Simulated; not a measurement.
**Lattice dynamics of Ti3InC (Pm-3m)**

Symmetry: Pm-3m, No. 221, cubic system. Conventional cell: a = 4.198 Å, b = 4.198 Å, c = 4.198 Å, α = 90.00°, β = 90.00°, γ = 90.00°. Ti has 2 C at 2.10 Å and 8 Ti at 2.97 Å and 4 In at 2.97 Å nearest. Nearest to In lie 12 Ti at 2.97 Å. Nearest to C lie 6 Ti at 2.10 Å. Farther neighbours are not listed.

```xyz
5
Lattice="4.1984 0.0000 0.0000 0.0000 4.1984 0.0000 0.0000 0.0000 4.1984" Properties=species:S:1:pos:R:3 pbc="T T T"
Ti    2.0992    2.0992    0.0000
Ti    2.0992    0.0000    2.0992
Ti    0.0000    2.0992    2.0992
In    0.0000    0.0000    0.0000
C     2.0992    2.0992    2.0992
```

```
method                                                  : DFT PBEsol, scalar-relativistic, plane waves, PAW; PAW set soft_1
program                                                 : unnamed code
settings of one run                                     : cutoff 420 eV, 8×8×8 k-mesh, 4×4×4 q-mesh, Methfessel-Paxton occupations, smearing width 0.2 eV, PAW set soft 1
cost                                                    : 4 runs, 22 min in all on 4 threads of Arm Neoverse V1, shared host (the runs of this entry)
notes                                                   : With no gap, or one that is small against the smearing, the frequencies hang on the k mesh and the smearing, most of all near Kohn anomalies. The phonon runs are without spin polarisation, although the cell has an odd electron count. The PAW files were made for PBE and serve the other functionals too. These are harmonic frequencies at zero temperature: anharmonic shifts, linewidths and thermal expansion are left out.
space group after relaxation (within 0.01 Å)            : Pm-3m
volume per atom                                         : 14.8 Å³
electronic character                                    : no gap on this mesh
highest optical mode at the zone centre (no LO-TO term) : 662 cm⁻¹
lowest optical zone-centre mode                         : 169 cm⁻¹
lowest mode on the q mesh (acoustic modes at Γ apart)   : 73.7 cm⁻¹
highest frequency on the path or at a solved wavevector : 662 cm⁻¹
zero-point energy per atom                              : 53.3 meV
heat capacity at 300 K                                  : 20.8 J/(mol atoms K)
vibrational entropy at 300 K                            : 24.1 J/(mol atoms K)
Debye temperature (second moment)                       : 634 K
imaginary modes on the 4×4×4 q mesh                     : none
```

The structure is a minimum as far as tested: no mode is imaginary at the 10 irreducible wavevectors of the 4×4×4 mesh, and the softest away from the acoustic zeros lies at 74 cm⁻¹. The optical modes at Γ span 169 to 662 cm⁻¹.

[Logs are printed without paths, hosts, clocks, repeated set-up lines and the standing remarks that a program may print on its own settings, such as how far it seeks lower states.]

[Hosts, paths, dates, database ids (printed as entryN), source tags and the programs' standing remarks are cut or masked in the printed files.]
